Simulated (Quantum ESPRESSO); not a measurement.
# O K edges of Ca3GeO, Ti6O and SrMoO3

What does the O K edge say about the empty states of the neighbours?

Each spectrum comes from a core-hole supercell calculation (Quantum ESPRESSO XSpectra, LDA, excited-electron core hole (neutral cell), supercells with 5.8 to 7.0 Å between holes, Lorentzian half width 0.4 eV up to 4 eV, rising linearly to 1.75 eV at 25 eV (folded afterwards from narrower runs)). Logs are left out.

## Step 1: The absorbers

| crystal | absorber's surroundings | own zero (eV) | rising edge (eV) | first and strongest maxima up to 24 eV above its own zero, eV (height) |
| --- | --- | --- | --- | --- |
| Ca3GeO (Pm-3m) | 6 Ca at 2.36 Å (octahedral, site symmetry m-3m) | 526.3 | 526.2 | 0.8 eV (1.69), 4.0 eV (2.58), 6.8 eV (1.11) and 13.9 eV (0.90) |
| Ti6O (P-31m) | 6 Ti at 2.08 Å (octahedral, site symmetry -3m) | 527.1 | 527.2 | 1.7 eV (2.80), 3.2 eV (2.07), 10.4 eV (1.12) and 15.8 eV (0.79) |
| SrMoO3 (Pm-3m) | 2 Mo at 2.04 Å (linear, site symmetry 4/mmm) | 525.7 | 525.6 | 0.3 eV (0.98), 3.6 eV (2.29), 10.3 eV (1.26) and 16.8 eV (0.87) |

The rising edge is the photon energy at which the scaled intensity first reaches 0.6 (total-energy differences, less 8.8 eV, the free-atom term for the hole's spin); it carries a common error. In the free atom LDA prices this hole about 4 eV below PBE, which is itself good to a few eV.

## Step 2: The spectra

Energy from 525.7 eV, the lowest zero; each curve has a mean of 1 over its first 20 eV:

| E (eV) | Ca3GeO | Ti6O | SrMoO3 |
| --- | --- | --- | --- |
| -2.00 | 0.08 | 0.06 | 0.09 |
| -1.25 | 0.11 | 0.08 | 0.15 |
| -0.50 | 0.19 | 0.11 | 0.36 |
| 0.25 | 0.48 | 0.16 | 0.96 |
| 1.00 | 1.43 | 0.33 | 0.75 |
| 1.75 | 1.60 | 0.84 | 0.75 |
| 2.50 | 1.37 | 1.98 | 1.32 |
| 3.25 | 1.10 | 2.73 | 2.14 |
| 4.00 | 1.83 | 1.91 | 2.19 |
| 4.75 | 2.50 | 2.02 | 1.84 |
| 5.50 | 1.87 | 1.28 | 1.22 |
| 6.25 | 0.98 | 0.99 | 0.79 |
| 7.00 | 0.98 | 0.80 | 0.73 |
| 7.75 | 1.03 | 0.63 | 0.89 |
| 8.50 | 0.63 | 0.53 | 1.02 |
| 9.25 | 0.47 | 0.52 | 1.12 |
| 10.00 | 0.50 | 0.67 | 1.24 |
| 10.75 | 0.57 | 0.88 | 1.19 |
| 11.50 | 0.63 | 1.09 | 0.97 |
| 12.25 | 0.70 | 1.04 | 0.75 |
| 13.00 | 0.76 | 0.82 | 0.60 |
| 13.75 | 0.86 | 0.74 | 0.56 |
| 14.50 | 0.90 | 0.72 | 0.61 |
| 15.25 | 0.87 | 0.73 | 0.73 |
| 16.00 | 0.82 | 0.77 | 0.82 |
| 16.75 | 0.76 | 0.79 | 0.87 |
| 17.50 | 0.74 | 0.79 | 0.83 |
| 18.25 | 0.74 | 0.78 | 0.75 |
| 19.00 | 0.74 | 0.76 | 0.65 |
| 19.75 | 0.77 | 0.73 | 0.57 |
| 20.50 | 0.85 | 0.69 | 0.52 |
| 21.25 | 0.90 | 0.67 | 0.49 |
| 22.00 | 0.88 | 0.69 | 0.48 |
| 22.75 | 0.85 | 0.72 | 0.50 |
| 23.50 | 0.84 | 0.74 | 0.54 |
| 24.25 | 0.82 | 0.75 | 0.59 |
| 25.00 | 0.77 | 0.74 | 0.64 |
| 25.75 | 0.72 | 0.73 | 0.70 |
| 26.50 | 0.70 | 0.70 | 0.76 |
| 27.25 | 0.70 | 0.68 | 0.81 |
| 28.00 | 0.69 | 0.65 | 0.86 |
| 28.75 | 0.68 | 0.64 | 0.89 |
| 29.50 | 0.66 | 0.63 | 0.92 |
| 30.25 | 0.65 | 0.64 | 0.93 |
| 31.00 | 0.65 | 0.64 | 0.90 |
| 31.75 | 0.63 | 0.64 | 0.84 |

## Step 3: Reading

After the best relative shift (up to 4 eV allowed) the most alike pair, SrMoO3 (Pm-3m) and Ti6O (P-31m), differs by 31 % r.m.s., the least alike, Ti6O (P-31m) and Ca3GeO (Pm-3m), by 41 %. Between 0 and 20 eV on the axis shown, these two part most near 3.2 eV, where Ti6O (P-31m) is higher by 1.7. The rising edges span 1.6 eV, lowest for SrMoO3 (Pm-3m). For Ca3GeO (Pm-3m): a K edge sees empty p states on the absorber. For Ti6O (P-31m): a K edge sees empty p states; the first features are O p mixed into the empty d states of the Ti neighbours, and the broad ones above probably into the cations' higher empty bands. For SrMoO3 (Pm-3m): a K edge sees empty p states; the first features are O p mixed into the empty d states of the Mo neighbours, and the broad ones above probably into the cations' higher empty bands.

 Lifetime broadening is put in by hand, and intensities beyond about 20 eV depend on it. No gap over 0.35 eV is found on the unit cell's mesh (right for a metal, a fault of the functional for a small-gap or correlated insulator) in Ca3GeO (Pm-3m), Ti6O (P-31m) and SrMoO3 (Pm-3m). Some cells keep the holes under 6.5 Å apart, so shapes are probably not fully converged. The structures are entries of the Crystallography Open Database and the Materials Project (computed), used as given.

Wall times in the study that this comes from, which may hold more runs than are used here (LDA), on shared hosts:

| program | run | formula | atoms | k-mesh | cutoff | core hole | hardware | runs | wall time |
| --- | --- | --- | --- | --- | --- | --- | --- | --- | --- |
| Quantum ESPRESSO's pw.x | SCF | SrMoO3 | 5 | 7×7×7 | 50 Ry | – | 4 MPI ranks of Arm Neoverse V2 | 1 | 21 s |
| Quantum ESPRESSO's pw.x | SCF | SrMoO3 | 10 | 6×6×6 | 50 Ry | various | 4 MPI ranks of Arm Neoverse V2 | 3 | 55 to 89 s each |
| Quantum ESPRESSO's ld1.x | pseudopotential | SrMoO3 | 10 | – | – | XCH | 1 thread of Arm Neoverse V2 | 1 | 0.62 s |
| Quantum ESPRESSO's xspectra.x | absorption spectrum | SrMoO3 | 10 | 7×7×7 | 50 Ry | XCH | 4 MPI ranks of Arm Neoverse V2 | 1 | 6.5 min |
| Quantum ESPRESSO's pw.x | SCF | Ti6O | 7 | 6×6×6 | 52 Ry | – | 8 MPI ranks of AMD EPYC 9B45 (Zen 5) | 1 | 13 s |
| Quantum ESPRESSO's pw.x | SCF | Ti6O | 21 | 4×4×4 | 52 Ry | various | 8 MPI ranks of AMD EPYC 9B45 (Zen 5) | 3 | 86 s to 2 min each |
| Quantum ESPRESSO's ld1.x | pseudopotential | Ti6O | 21 | – | – | XCH | 1 thread of AMD EPYC 9B45 (Zen 5) | 1 | 0.65 s |
| Quantum ESPRESSO's xspectra.x | absorption spectrum | Ti6O | 21 | 5×5×5 | 52 Ry | XCH | 8 MPI ranks of AMD EPYC 9B45 (Zen 5) | 1 | 6.8 min |
| Quantum ESPRESSO's pw.x | SCF | Ca3GeO | 5 | 6×6×6 | 50 Ry | – | 4 MPI ranks of Arm Neoverse V1 | 1 | 22 s |
| Quantum ESPRESSO's pw.x | SCF | Ca3GeO | 10 | 5×5×5 | 50 Ry | various | 4 MPI ranks of Arm Neoverse V1 | 3 | 59 to 60 s each |
| Quantum ESPRESSO's ld1.x | pseudopotential | Ca3GeO | 10 | – | – | XCH | 1 thread of Arm Neoverse V1 | 1 | 0.65 s |
| Quantum ESPRESSO's xspectra.x | absorption spectrum | Ca3GeO | 10 | 6×6×6 | 50 Ry | XCH | 4 MPI ranks of Arm Neoverse V1 | 1 | 3.4 min |

Each time is that of one step. Some steps read the files of earlier runs, which need not all be listed here.

[Hosts, paths, dates, database ids (printed as entryN), source tags and the programs' standing remarks are cut or masked in the printed files.]

[This study's Quantum ESPRESSO runs used version 7.5.]
